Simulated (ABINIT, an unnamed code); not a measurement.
# A GW run on AlPO4 (I-4) in ABINIT, with inputs changed

A base run on AlPO4 (I-4), then changed inputs.

Program: ABINIT 10.8.3. Level of theory: LDA and many-body steps on it, plane waves. Results are calculated unless marked as measured.

This is a report of a sequence of runs, with most program output left out.

## Step 1: Starting point

It takes space group I-4 (No. 82, tetragonal). The conventional cell has a = 5.021 Å, b = 5.021 Å, c = 7.378 Å, α = 90.00°, β = 90.00°, γ = 90.00°. Al has 4 O at 1.73 Å nearest. P has 4 O at 1.52 Å nearest. O has 1 P at 1.52 Å and 1 Al at 1.73 Å nearest. Farther neighbours and most contacts between anions are not listed.

The cell and positions are those that the Materials Project relaxed with its own functionals (PBE, PBE+U or r2SCAN), kept fixed.

## Step 2: Screening, 4×4×4 mesh, 129 bands, screening to 141.5 eV

This step: ABINIT 10.8.3; RPA screening on LDA, plane waves, norm-conserving pseudopotentials.

The RPA dielectric matrix is built and inverted for each q.

run.abi reads:

```
acell 3*1.0 Angstrom
rprim 
  -2.510356154100 2.510356154100 3.689080783300
  2.510356154100 -2.510356154100 3.689080783300
  2.510356154100 2.510356154100 -3.689080783300
ntypat 3
znucl 13 15 8
natom 6
typat 1 2 3 3 3 3
xred 
  0.000000000000 0.000000000000 0.000000000000
  0.750000000000 0.250000000000 0.500000000000
  0.961978630000 0.598111740000 0.824924340000
  0.862945710000 0.038021370000 0.636133110000
  0.773187400000 0.137054290000 0.175075660000
  0.401888260000 0.226812600000 0.363866890000
pp_dirpath "pseudos"
pseudos "Al.upf, P.upf, O.upf"
ecut 36
ngkpt 4 4 4
nshiftk 1
shiftk 0 0 0
kptopt 1
chksymbreak 0
istwfk *1
occopt 1
irdwfk 1
optdriver 3
nband 129
ecuteps 5.2
inclvkb 2
awtr 1
symchi 1
indata_prefix "in"
outdata_prefix "out"
tmpdata_prefix "tmp"
```

The run is started by

```sh
OMP_NUM_THREADS=1 mpirun -n 8 abinit run.abi > log
```

The job ended after 94 s (8 MPI ranks of AMD EPYC 9R45, shared host; peak memory 6 GiB; 13 min of CPU time).

Numbers from this step:

* ε∞ with local fields, on this mesh, along the program's q direction: 2.070
* the same without local fields: 2.293
* plasma frequency: 21.78 eV
* plane waves in the screening matrix: 347

Local fields lower ε∞ by 10 %.

## Step 3: Base

The self-energy is evaluated for the states that the input lists, and the levels follow from it, in one-shot runs by the linearised quasiparticle equation.

This step: G0W0 on LDA, plane waves, norm-conserving pseudopotentials.

Changes to run.abi since step 2:

```diff
@@ -27,8 +27,15 @@
 irdwfk 1
-optdriver 3
+optdriver 4
 nband 129
+gwcalctyp 0
+ecutsigx 36
+symsigma 1
+nkptgw 1
+kptgw 
+  0.0000000000 0.0000000000 0.0000000000
+bdgw 
+  15 18
 ecuteps 5.2
-inclvkb 2
-awtr 1
-symchi 1
+irdscr 1
+ppmodel 1
 indata_prefix "in"
```

Run time: 6.6 s. Hardware: 8 MPI ranks; peak memory 4.2 GiB; 51 s of CPU time.

Numbers from this step:

```
G0W0 gap on the points computed              : 8.822 eV
starting gap on the mesh                     : 5.674 eV
k of the valence top                         : 0, 0, 0
k of the conduction bottom                   : 0, 0, 0
Z at the valence top                         : 0.816
Z at the conduction bottom                   : 0.881
least direct G0W0 gap on the computed points : 8.822 eV
```

The gap on the mesh goes from 5.67 eV to 8.82 eV, a correction of +3.15 eV.

## Step 4: Broadening of the poles

Changes to run.abi since step 3:

```diff
@@ -40,2 +40,3 @@
 ppmodel 1
+zcut 0.01 eV
 indata_prefix "in"
```

Run time: 6.5 s. Hardware: 8 MPI ranks; peak memory 4.3 GiB.

Numbers from this step:

* G0W0 gap on the points computed: 8.822 eV
* starting gap on the mesh: 5.674 eV
* k of the valence top: 0, 0, 0
* k of the conduction bottom: 0, 0, 0
* Z at the valence top: 0.816
* Z at the conduction bottom: 0.881
* least direct G0W0 gap on the computed points: 8.822 eV

Against G0W0 in ABINIT (4×4×4 mesh, 129 bands, screening to 141.5 eV, Godby-Needs plasmon pole), the gap moves by +0.000 eV.

## Step 5: Contour deformation on a plasmon-pole file

Changes to run.abi since step 4:

```diff
@@ -29,3 +29,3 @@
 nband 129
-gwcalctyp 0
+gwcalctyp 2
 ecutsigx 36
@@ -39,4 +39,2 @@
 irdscr 1
-ppmodel 1
-zcut 0.01 eV
 indata_prefix "in"
```

Wall time 3 s (8 MPI ranks); peak memory 0.48 GiB.

The run stopped with an error after 3 s.

The fault put into this input: contour deformation on a plasmon-pole file.

## Step 6: The runs together

Times are wall times on 8 MPI ranks of AMD EPYC 9R45, shared host, good to a factor of about two. A run's time includes the screening step that it read.

| run | mesh | bands | screening cutoff (eV) | DFT gap (eV) | gap on the mesh (eV) | direct (eV) | ε∞ used | time |
| --- | --- | --- | --- | --- | --- | --- | --- | --- |
| base | 4×4×4 | 129 | 141.5 | 5.674 | 8.822 | 8.822 | 2.07 | 1.7 min |
| broadening of the poles | 4×4×4 | 129 | 141.5 | 5.674 | 8.822 | 8.822 | 2.07 | 1.7 min |

## Step 7: What came out

- base: 8.822 eV
- broadening of the poles: 8.822 eV
- known limits: not at the basis limit

**Reading.** Broadening of the poles: no change against base (keys changed: zcut). Bands and cutoff are finite, so the gap is not at the basis limit. The miss can reach some tenths of an eV and take either sign; the mesh is an error of its own. In the G0W0 runs levels were corrected at 1 k point alone, so a gap called «on the mesh» is the least over those, and an edge elsewhere would be missed.

[Paths, hosts, dates, memory and timing lines, banners, echoed tables and standing remarks are left out of the program output.]

[Logs are printed without paths, hosts, clocks, repeated set-up lines and the standing remarks that a program may print on its own settings, such as how far it seeks lower states.]

[Runs of the session that timed out or met a known fault of the program may be left out.]

[Hosts, paths, dates, database ids (printed as entryN), source tags and the programs' standing remarks are cut or masked in the printed files.]

[G0W0 gaps are taken among the corrected bands and points alone; a level outside them can change the order at an edge.]

[Where the unnamed code stands beside ABINIT at settings called matched, ABINIT's density can come from a denser mesh and the files from another edition; pairs whose starting gaps differed by over 0.03 eV were left out, so agreement reads better than it is.]
